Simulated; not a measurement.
# Cu2Se (Fm-3m): a soft mode frozen in

Which phase does Cu2Se (Fm-3m) fall into along its unstable mode, and how much energy does it gain?

Method: DFT PBEsol, scalar-relativistic, plane waves, PAW; PAW set soft_1.

### 1. Set-up

It takes space group Fm-3m (No. 225, cubic). Conventional cell: a = 5.718 Å, b = 5.718 Å, c = 5.718 Å, α = 90.00°, β = 90.00°, γ = 90.00°. Nearest to Cu lie 4 Se at 2.48 Å. Nearest to Se lie 8 Cu at 2.48 Å. Farther neighbours and most contacts between anions are not listed.

### 2. Response at finite wavevector

The cell comes from relaxations at this level that are not shown. Stability and thermal properties need the whole zone. Linear response on a 4×4×4 q mesh gives force constants as far as a supercell of that size would.

File input.yaml:

```yaml
crystal:
  lattice:
    - [0.0, 2.8591522412, 2.8591522412]
    - [2.8591522412, 0.0, 2.8591522412]
    - [2.8591522412, 2.8591522412, 0.0]
  atoms:
    - { symbol: Cu, position: [0.75, 0.75, 0.75] }
    - { symbol: Cu, position: [0.25, 0.25, 0.25] }
    - { symbol: Se, position: [0.0, 0.0, 0.0] }
kpoints:
  mp_grid: { grid: [12, 12, 12] }
hamiltonian:
  xc: pbesol
  pseudopotentials: { kind: paw, paw: { folder: soft_1 }, xc_functional: pbe }
scf:
  occupations: { method: methfessel_paxton, width: 0.2 }
output:
  eigenvalues: true
phonons:
  method: dfpt
  qmesh: [4, 4, 4]
  temperatures: { t_max: 1000, t_step: 50 }
  qpath:
    path:
      - [[0.0, 0.0, 0.0], [0.5, 0.0, 0.5], [0.625, 0.25, 0.625]]
      - [[0.375, 0.375, 0.75], [0.0, 0.0, 0.0], [0.5, 0.5, 0.5], [0.5, 0.25, 0.75], [0.5, 0.0, 0.5]]
    npoints: 10
```

Run with:

```bash
dft run input.yaml --threads 4 --pin off --max-ram 10240MiB --backend cpu --events-out ev --progress --plain --runs-dir out
```

Numbers of over 12 decimals in the logs are rounded to 6 here.

What it wrote:

```text
Warning: phonons: the dynamical matrix that this run interpolates holds no multipole term above the dipole-dipole one, and a site of this crystal is no centre of inversion, so its interpolated transverse optical and acoustic branches and sound speeds can stay off near Gamma, and the density of states and the thermodynamics with them. What a run solves at a wave vector of phonons.qpoints, Gamma apart, where the deck admits one, is free of this, and under fd what a larger phonons.supercell samples
Engine: dft, aarch64-unknown-linux-gnu
Pseudopotentials: kind: paw
Pseudopotential: Cu, paw, valence charge 19, recommended cutoff 420 eV (normal), soft_1/Cu.paw
Pseudopotential: Se, paw, valence charge 16, recommended cutoff 420 eV (normal), soft_1/Se.paw
Functional definition: PBEsol
  exchange = pbesol_x
  correlation = pbesol_c
Crystal: 3 atoms, lattice volume = 46.746 Å³
Basis set: ecut = 420 eV, 941 PW (Γ), exchange–correlation on 60×60×60 points (8 copies of the dense FFT grid, shifted against one another)
Bands: 33, of which v1, the nominal top of the filled ones, is band 27 counted from 1 (26 counted from 0)
Symmetry: 48 space group operations
k-points: 72 of 1728
Non-local potential: Cu, projectors of the file, l = 0: 3, l = 1: 2, l = 2: 3, l = 3: 1
Non-local potential: Se, projectors of the file, l = 0: 2, l = 1: 2, l = 2: 3, l = 3: 1
PAW form: soft (Blöchl's): semilocal exchange-correlation on the pseudo side does not see the compensation charge
PAW frozen core: Cu, regenerated for the run's functional, and the local potential with it (the file was generated under x = pbe(κ = 0.804, μ = 0.219515), c = pbe(β = 0.066725))
PAW frozen core: Se, regenerated for the run's functional, and the local potential with it (the file was generated under x = pbe(κ = 0.804, μ = 0.219515), c = pbe(β = 0.066725))
PAW one-centre angular grid: Cu, 590 points (default); XC on 64 Gauss nodes
PAW one-centre angular grid: Se, 590 points (default); XC on 64 Gauss nodes
Initial density: superposition of atomic densities (chi_scale 0.1, normalization cell, long waves kept (reshape's long-wave potential 0.00 eV rms))
Initial wavefunctions: pseudopotential atomic-orbital guess
Functional: x = pbesol(κ = 0.804, μ = 0.123457), c = pbesol(β = 0.046)
SCF iter   1: F=—  HF=-18601.944204 eV  |F-HF|=—  |Δ(HF+E_count)|=         —  Δρ=4.43e-2  dr2=9.05e-1  ethr=3.10e-3  ⟨swp⟩=4.1  Hψ=7987  notcnv=0
preconditioner: auto → Kerker (q_TF=auto, 2.795 Å⁻¹)  [metal: Δε(μ)=0.015 eV  Ē_g=9.757 eV  σ=0.200 eV  W_gap=0.06  n_scr=14 (ndim 8)  ℏωp=28.7 eV  f_vac=0.060  D(μ)=0.36/eV (n_scr^D=0)]
SCF iter   2: F=—  HF=-18601.790418 eV  |F-HF|=—  |Δ(HF+E_count)|=   1.54e-1  S|Δr|=    0.00e0  Δρ=2.38e-2  dr2=2.89e-1  ethr=1.68e-3  ⟨swp⟩=3.0  Hψ=4637  notcnv=0  defer=90
SCF iter   3: F=—  HF=-18601.819858 eV  |F-HF|=—  |Δ(HF+E_count)|=   2.94e-2  S|Δr|=    0.00e0  Δρ=4.70e-2  dr2=5.84e-1  ethr=5.35e-4  ⟨swp⟩=2.0  Hψ=4410  notcnv=0  defer=90
SCF iter   4: F=—  HF=-18601.671664 eV  |F-HF|=—  |Δ(HF+E_count)|=   1.48e-1  S|Δr|=    0.00e0  Δρ=5.55e-3  dr2=4.53e-3  ethr=5.35e-4  ⟨swp⟩=2.6  Hψ=5008  notcnv=0  defer=90
SCF iter   5: F=—  HF=-18601.672704 eV  |F-HF|=—  |Δ(HF+E_count)|=   1.04e-3  S|Δr|=    0.00e0  Δρ=1.64e-3  dr2=4.29e-4  ethr=8.39e-6  ⟨swp⟩=2.0  Hψ=4232  notcnv=0  defer=90
SCF iter   6: F=—  HF=-18601.675116 eV  |F-HF|=—  |Δ(HF+E_count)|=   2.41e-3  S|Δr|=    0.00e0  Δρ=1.35e-3  dr2=3.66e-4  ethr=7.94e-7  ⟨swp⟩=2.0  Hψ=4234  notcnv=0  defer=90
SCF iter   7: F=—  HF=-18601.675335 eV  |F-HF|=—  |Δ(HF+E_count)|=   2.19e-4  S|Δr|=    0.00e0  Δρ=1.13e-4  dr2=3.55e-6  ethr=6.78e-7  ⟨swp⟩=2.0  Hψ=3657  notcnv=0  defer=90
SCF iter   8: F=—  HF=-18601.675340 eV  |F-HF|=—  |Δ(HF+E_count)|=   4.60e-6  S|Δr|=    0.00e0  Δρ=5.81e-5  dr2=8.81e-7  ethr=6.58e-9  ⟨swp⟩=2.0  Hψ=4103  notcnv=0  defer=90
SCF iter   9: F=—  HF=-18601.675340 eV  |F-HF|=—  |Δ(HF+E_count)|=   6.26e-8  S|Δr|=    0.00e0  Δρ=1.66e-5  dr2=1.22e-7  ethr=1.63e-9  ⟨swp⟩=2.0  Hψ=2688  notcnv=0  defer=90
SCF iter  10: F=—  HF=-18601.675340 eV  |F-HF|=—  |Δ(HF+E_count)|=   1.85e-8  S|Δr|=    0.00e0  Δρ=2.84e-6  dr2=4.66e-9  ethr=2.27e-10  ⟨swp⟩=2.1  Hψ=2670  notcnv=0  defer=90
[...]
SCF 1 converged in 13 iterations: F = -18601.675340 eV  dr2 = 2.59e-12
  greatest PAW one-centre occupation: 1.000 electrons in one spin orbital (limit 2), on the Cu atom at site 1 (counted from 0), in its partial waves of l = 0
Initial density: read from a saved state, or passed on in memory by an earlier SCF of this step, an earlier step, the calling program or the single point that the run made first
[...]
SCF iter   1: F=—  HF=-18601.675341 eV  |F-HF|=—  |Δ(HF+E_count)|=         —  Δρ=1.71e-7  dr2=9.59e-12  ethr=2.76e-8  ⟨swp⟩=3.0  Hψ=15116  notcnv=0
eigensolver tolerance schedule: the retry pair's looser diagonalisation over-reported the residual by 1550876.61 of it (diagonalisation noise at an unbounded share of the residual, at the tolerance the schedule requests for it); recorded, not acted on — ethr = c·dr2/N_el stays at c = 1.0e-1
preconditioner: auto → Kerker (q_TF=auto, 2.795 Å⁻¹)  [metal: Δε(μ)=0.093 eV  Ē_g=9.760 eV  σ=0.200 eV  W_gap=0.38  n_scr=14 (ndim 8)  ℏωp=28.7 eV  f_vac=0.071  D(μ)=0.24/eV (n_scr^D=0)]
SCF iter   2: F=—  HF=-18601.675340 eV  |F-HF|=—  |Δ(HF+E_count)|=   1.20e-6  S|Δr|=    0.00e0  Δρ=8.95e-8  dr2=2.81e-12  ethr=1.00e-12  ⟨swp⟩=4.0  Hψ=11872  notcnv=0
SCF iter   3: F=-18601.675340 eV  HF=-18601.675340 eV  |F-HF|=7.28e-12  |Δ(HF+E_count)|=  7.28e-12  S|Δr|=    0.00e0  Δρ=6.44e-8  dr2=7.02e-13  ethr=1.00e-12  ⟨swp⟩=1.1  Hψ=5055  notcnv=0
SCF 2 converged in 3 iterations: F = -18601.675340 eV  dr2 = 7.02e-13
k-points: 163 of 1728 (irreducible under 8 space group operations, time reversal used)
iter 1 solved again at ethr=7.90e-8 eV; its pass at ethr=3.10e-3 eV (dr2=4.27e-5 eV) is discarded
SCF iter   1: F=—  HF=-18601.675500 eV  |F-HF|=—  |Δ(HF+E_count)|=         —  Δρ=2.13e-4  dr2=1.32e-5  ethr=7.90e-8  ⟨swp⟩=3.0  Hψ=31410  notcnv=0  defer=645
preconditioner: auto → none  [insulator: Δε(μ)=0.000 eV  Ē_g=9.763 eV  n_scr=14 (ndim 8)  ℏωp=28.7 eV  f_vac=0.071  ε∞_Penn≈9.7]
SCF iter   2: F=—  HF=-18601.675502 eV  |F-HF|=—  |Δ(HF+E_count)|=   1.98e-6  Δρ=2.69e-4  dr2=1.95e-5  ethr=2.44e-8  ⟨swp⟩=2.0  Hψ=9347  notcnv=0  defer=319
SCF iter   3: F=—  HF=-18601.675497 eV  |F-HF|=—  |Δ(HF+E_count)|=   5.00e-6  Δρ=4.42e-5  dr2=5.58e-7  ethr=2.44e-8  ⟨swp⟩=2.0  Hψ=6931  notcnv=0  defer=258
SCF iter   4: F=—  HF=-18601.675495 eV  |F-HF|=—  |Δ(HF+E_count)|=   1.76e-6  Δρ=9.98e-6  dr2=2.20e-8  ethr=1.03e-9  ⟨swp⟩=2.4  Hψ=6600  notcnv=0  defer=240
SCF iter   5: F=—  HF=-18601.675495 eV  |F-HF|=—  |Δ(HF+E_count)|=   3.50e-9  Δρ=1.56e-6  dr2=4.42e-10  ethr=4.07e-11  ⟨swp⟩=1.1  Hψ=5155  notcnv=0  defer=240
SCF iter   6: F=-18601.675495 eV  HF=-18601.675495 eV  |F-HF|=0.00e0  |Δ(HF+E_count)|=  3.64e-11  Δρ=3.64e-7  dr2=2.45e-11  ethr=1.00e-12  ⟨swp⟩=7.4  Hψ=16497  notcnv=0
WARN: a fill by count may have filled part of one level: at k-index 0 the highest filled band, 13.380080 eV, and the lowest empty band, 13.380080 eV, stand 1.066e-14 eV apart, within the solve's uncertainty, 1.000e-5 eV. If they are one level, whatever splits it, however little, can move the result. A smearing (`scf.occupations.method` with a `width`) well over the split that the run's distortions make, where the dec [...]
SCF 3 converged in 6 iterations: F = -18601.675495 eV  dr2 = 2.45e-11
NSCF: frozen V_eff on 163 k-points
NSCF: frozen V_eff on 42 k-points
phonons: the run's symmetry doesn't show that the Born effective charges vanish, and it interpolates frequencies without the dipole-dipole term. In a polar insulator or semiconductor they then lack LO-TO splitting, and the branches near Gamma, sound speeds, density of states, thermodynamics and thermal conductivity can be off. Where the input admits it, phonons.dielectric: true or phonons.non_analytic_term supplies t [...]
NSCF: frozen V_eff on 72 k-points
NSCF: frozen V_eff on 163 k-points
DFPT response loops at q = (0, 0, 0) (fractional): preconditioner auto → Kerker (q_TF=auto, 2.795 Å⁻¹) (partly filled bands, converged f_vac=0.071); β = 1.00, the filter's whole step (`scf.mixing.beta` (0.50) is not read by the response loops under this deck's `scf.mixing.preconditioner`; to damp them name `kerker` or `kerker_dos`, under which they read `scf.mixing.beta`, and type it under 1.00, their step now; both keys bind the ground state too); Broyden in place of MSR1
NSCF: frozen V_eff on 1872 k-points
DFPT response loops at q = (0, 0, 0.25) (fractional): mixed as the last ones told, above
NSCF: frozen V_eff on 952 k-points
DFPT response loops at q = (0, 0, -0.5) (fractional): mixed as the last ones told, above
NSCF: frozen V_eff on 1020 k-points
DFPT response loops at q = (0, 0.25, 0.25) (fractional): mixed as the last ones told, above
NSCF: frozen V_eff on 3456 k-points
DFPT response loops at q = (0, 0.25, -0.5) (fractional): mixed as the last ones told, above
NSCF: frozen V_eff on 1872 k-points
DFPT response loops at q = (0, 0.25, -0.25) (fractional): mixed as the last ones told, above
NSCF: frozen V_eff on 560 k-points
DFPT response loops at q = (0, -0.5, -0.5) (fractional): mixed as the last ones told, above
NSCF: frozen V_eff on 1020 k-points
DFPT response loops at q = (0.25, -0.5, -0.25) (fractional): mixed as the last ones told, above
SCF converged after 13 iterations
Stability not checked: this state was not tested for a lower state beside it, because cold or Methfessel-Paxton smearing, or corrected tetrahedra, fill the levels in a way that the test cannot read (fill_not_monotonic; see scf.lower_state_search)
Free energy (F): -18601.675340 eV
Harris-Foulkes:  -18601.675340 eV  (|F-HF|=7.28e-12)
Internal energy: -18601.675267 eV  (E = F + TS)
E sigma→0 (E₀):  -18601.675322 eV
Entropy (-TS):   -0.000072 eV (-0.024 meV/atom)
Fermi energy:    13.348884 eV
Step filling:    the computed levels leave a gap of 0.0000 eV = 0.0 smearing widths at the electron count; against every level under it full and every level over it empty, smearing changes F+E_penalty+E_count by +0.158 meV and its σ→0 estimate by +0.176 meV
--- Per-component energies (eV) ---
  E_band       = -1179.769432
  E_kinetic    = 634.243524
  E_local      = -12586.500971  (includes V_loc(G=0)·N_el)
  E_nonlocal   = 1449.924594
  E_hartree    = 5639.826735
  E_xc         = -220.199968
  E_vxc        = -266.186520  (∫ρ·V_xc dr)
  E_paw        = -5656.235816  (= ΣΔE_a)
  E_vpaw       = -1690.904837  (= ΣTr[D̂ρ^β])
  E_aug_tail   = 0.001138  (compensation charges beyond the density's cutoff)
  E_ewald      = -7864.155362
  E_core_change = 1.420857  (= ΣΔE_core)
  E_smearing   = -0.000072  (= −TS)
  E_closure    = 0.000000  (closes the sum)
  Σ components = -18601.675340   (vs F -18601.675340, Δ=0.00e0)
--- Band table (eV; the first three rows and the last of 72) ---
  k-point 0: bands = [... 23 lower, 11.1704, 12.1565, 13.3780, 13.3780, 13.3780, 16.3016, 16.3016, 16.3016, ... 2 higher]
  k-point 1: bands = [... 23 lower, 11.1257, 12.0557, 13.2851, 13.2851, 13.4155, 16.2733, 16.4984, 16.4984, ... 2 higher]
  k-point 2: bands = [... 23 lower, 11.0020, 11.7412, 13.0900, 13.0900, 13.4707, 16.5061, 16.9465, 16.9465, ... 2 higher]
  k-point 71: bands = [... 23 lower, 10.6082, 10.6510, 11.3749, 11.3749, 17.3268, 17.5409, 17.5409, 17.6310, ... 2 higher]
--- Phonons (Γ-DFPT): 2 representative perturbations + reference (Σ response iterations 6) ---
  ASR residual: 6.223e-5 → 0.000e0 eV/Å²; symmetrization residual: 1.849e-6 eV/Å²
  ASR residual per site (eV/Å²): 6.22e-5 6.22e-5 2.33e-5
  Γ frequencies (cm⁻¹): 0.00 0.00 0.00 96.39 96.39 96.39 106.30 106.30 106.30
--- Phonons (arbitrary-q DFPT): 8 irreducible q on the 4×4×4 mesh ---
  q = [0.0000, 0.0000, 0.0000] (star 1, of the zone-centre solve; hermiticity 2.13e-6, symmetrization 2.49e-11): 0.00 0.00 0.00 96.39 96.39 96.39 106.30 106.30 106.30
  q = [0.0000, 0.0000, 0.2500] (star 8, 2 solved perturbations on 936 of 1728 k-point pairs; hermiticity 1.72e-6, symmetrization 8.92e-12): -21.55 -21.55 69.13 100.65 100.65 103.61 138.21 138.21 181.20
  q = [0.0000, 0.0000, -0.5000] (star 4, 2 solved perturbations on 476 of 1728 k-point pairs; hermiticity 2.19e-6, symmetrization 7.09e-12): -42.66 -42.66 41.26 101.16 101.16 125.77 154.81 154.81 202.08
  q = [0.0000, 0.2500, 0.2500] (star 6, 4 solved perturbations in 1608 linear systems a pass and spin channel, the states on 510 of 1728 k-point pairs; hermiticity 9.15e-7, symmetrization 9.23e-13): -29.26 -29.26 92.29 95.11 95.11 99.49 163.46 163.46 175.34
  q = [0.0000, 0.2500, -0.5000] (star 24, 4 solved perturbations in 5328 linear systems a pass and spin channel, the states on 1728 of 1728 k-point pairs; hermiticity 1.27e-6, symmetrization 4.90e-13): -49.26 6.65 68.99 93.18 99.00 118.84 175.84 183.00 198.16
  q = [0.0000, 0.2500, -0.2500] (star 12, 4 solved perturbations in 2892 linear systems a pass and spin channel, the states on 936 of 1728 k-point pairs; hermiticity 1.04e-6, symmetrization 8.14e-13): -34.03 42.51 57.13 89.16 101.89 115.22 161.27 182.98 195.14
  q = [0.0000, -0.5000, -0.5000] (star 3, 4 solved perturbations in 886 linear systems a pass and spin channel, the states on 280 of 1728 k-point pairs; hermiticity 5.61e-7, symmetrization 7.62e-13): -63.99 -63.99 86.91 99.38 99.38 123.01 187.91 187.91 190.98
  q = [0.2500, -0.5000, -0.2500] (star 6, 4 solved perturbations in 1544 linear systems a pass and spin channel, the states on 510 of 1728 k-point pairs; hermiticity 3.12e-7, symmetrization 1.42e-12): -45.78 54.28 54.28 79.22 106.53 116.91 192.85 192.85 193.47
  sum rule: each row above includes the acoustic sum rule's correction from the zone centre's row sums; it moved no ω² by more than (0.52 cm⁻¹)²
  mesh force constants: q→R imaginary residual 4.07e-18; ASR residual 6.223e-5 → 0.000e0 eV/Å²; symmetrization residual 1.776e-15 eV/Å²
  interpolated dispersion: 62 rows × 9 modes
  density of states and harmonic sums: on the 20×20×20 q-mesh, interpolated from the force constants of a 4×4×4 supercell (no non-analytic term)
  largest difference from the sums on the solved wave vectors: F 1.57e-2 eV, S 1.84e-5 and C_V 1.82e-6 eV/K
  zero-point energy: 0.057162 eV/cell   skipped modes (ω ≤ 0): 355, of them read as no rigid motion or as one in doubt: 352 (1.345e0 modes/cell left out, lowest -63.99 cm⁻¹)   left out of the sums: 1.50e-1 of the cell's modes: C_V's classical limit lies that fraction below 3 k_B per atom; for a crystal, a wire or a layer, F and S can be off by more, and a phonons.interpolated_qmesh denser along its periods is the remedy for the sampling
```

The job ended after 14 min (4 threads of Arm Neoverse V1, shared host; peak memory 6 GiB; 56 min of CPU time).

This step gave:

| Quantity | Value |
| --- | --- |
| volume per atom | 15.58 Å³ |
| gap on the k-mesh | 0 eV |
| sum-rule residual before enforcement | 6.22e-5 eV/Å² |
| lowest frequency on the path | -63.99 cm⁻¹ |
| point group | m-3m |
| highest frequency on the path or at a solved wavevector | 202.1 cm⁻¹ |
| highest optical mode at the zone centre (no LO-TO term) | 106.3 cm⁻¹ |
| lowest optical zone-centre mode | 96.39 cm⁻¹ |
| lowest mode on the q mesh (acoustic modes at Γ apart) | -63.99 cm⁻¹ |

Frequencies (cm⁻¹) solved at each irreducible wavevector; negative means imaginary. Frequencies by wavevector, by row:

| q in reciprocal lattice units | star | mode 1 | mode 2 | mode 3 | mode 4 | mode 5 | mode 6 | mode 7 | mode 8 | mode 9 |
| --- | --- | --- | --- | --- | --- | --- | --- | --- | --- | --- |
| 0 0 0 | 1 | 0 | 0 | 0 | 96.4 | 96.4 | 96.4 | 106.3 | 106.3 | 106.3 |
| 0 0 0.25 | 8 | -21.6 | -21.6 | 69.1 | 100.7 | 100.7 | 103.6 | 138.2 | 138.2 | 181.2 |
| 0 0 -0.5 | 4 | -42.7 | -42.7 | 41.3 | 101.2 | 101.2 | 125.8 | 154.8 | 154.8 | 202.1 |
| 0 0.25 0.25 | 6 | -29.3 | -29.3 | 92.3 | 95.1 | 95.1 | 99.5 | 163.5 | 163.5 | 175.3 |
| 0 0.25 -0.5 | 24 | -49.3 | 6.7 | 69 | 93.2 | 99 | 118.8 | 175.8 | 183 | 198.2 |
| 0 0.25 -0.25 | 12 | -34 | 42.5 | 57.1 | 89.2 | 101.9 | 115.2 | 161.3 | 183 | 195.1 |
| 0 -0.5 -0.5 | 3 | -64 | -64 | 86.9 | 99.4 | 99.4 | 123 | 187.9 | 187.9 | 191 |
| 0.25 -0.5 -0.25 | 6 | -45.8 | 54.3 | 54.3 | 79.2 | 106.5 | 116.9 | 192.8 | 192.8 | 193.5 |

Interpolated from a 4×4×4 q mesh. Phonon branches along the path, in cm⁻¹:

| point | branch 1 | branch 2 | branch 3 | branch 4 | branch 5 | branch 6 | branch 7 | branch 8 | branch 9 |
| --- | --- | --- | --- | --- | --- | --- | --- | --- | --- |
| Γ | 0 | 0 | 0 | 96 | 96 | 96 | 106 | 106 | 106 |
| halfway | -29 | -29 | 92 | 95 | 95 | 100 | 164 | 164 | 175 |
| X | -64 | -64 | 87 | 99 | 99 | 123 | 188 | 188 | 191 |
| halfway | -62 | -52 | 83 | 96 | 100 | 121 | 186 | 192 | 192 |
| U | -56 | -20 | 71 | 92 | 101 | 119 | 182 | 193 | 198 |
| jump to K | -56 | -20 | 71 | 92 | 101 | 119 | 182 | 193 | 198 |
| halfway | -22 | 34 | 68 | 90 | 103 | 109 | 145 | 168 | 184 |
| Γ | 0 | 0 | 0 | 96 | 96 | 96 | 106 | 106 | 106 |
| halfway | -22 | -22 | 69 | 101 | 101 | 104 | 138 | 138 | 181 |
| L | -43 | -43 | 41 | 101 | 101 | 126 | 155 | 155 | 202 |
| halfway | -42 | 39 | 44 | 90 | 102 | 120 | 172 | 180 | 201 |
| W | -46 | 54 | 54 | 79 | 106 | 117 | 193 | 193 | 194 |
| halfway | -55 | -43 | 82 | 87 | 104 | 120 | 190 | 191 | 193 |
| X | -64 | -64 | 87 | 99 | 99 | 123 | 188 | 188 | 191 |

The phonon branches as a text plot (rows in cm⁻¹):

```
    197 |         *** **********             ********************
    185 |       *********** *** *           *         ****  *****
    174 |      ***         **  * *                   ***
    163 |    ***             ** *          *       ***
    152 |    **                * ***      *   *****
    141 |   *                   * **        **
    130 |                        *  *    * *    ***
    119 |  *      *************   ** *    *   **   **************
    108 |****   **             ***********  **         ********
     97 |***********************  *********************       ***
     86 |         ******   *******                    ***   *****
     75 |    **         ***                 *            ****
     64 |   *              *   *****       * **            *
     52 |                   ***           *    *        ***
     41 |  *                ****    *    *      ********   *
     30 |                  *    **                   *
     19 | *                       ****  *
      8 | ***                        *  **
     -3 |*                          ****  *                 *
    -14 |    **                  ***       *        *
    -25 |      *         **    **           **     *
    -36 |       *       *    **               *** * ***      *
    -47 |        *     *   **                    ***   ********
    -58 |         *********                                   ***
         Γ           X  U|K            Γ         L        W     X
```

Symmetry leaves 8 wavevectors to solve. The lowest mode among them, the acoustic zeros apart, lies at q = (0, -0.5, -0.5) and is imaginary, 64.0i cm⁻¹, so the energy falls along it.

(Continued in part 2 of 3.)

[Logs are printed without paths, hosts, clocks, repeated set-up lines and the standing remarks that a program may print on its own settings, such as how far it seeks lower states.]

[Hosts, paths, dates, database ids (printed as entryN), source tags and the programs' standing remarks are cut or masked in the printed files.]
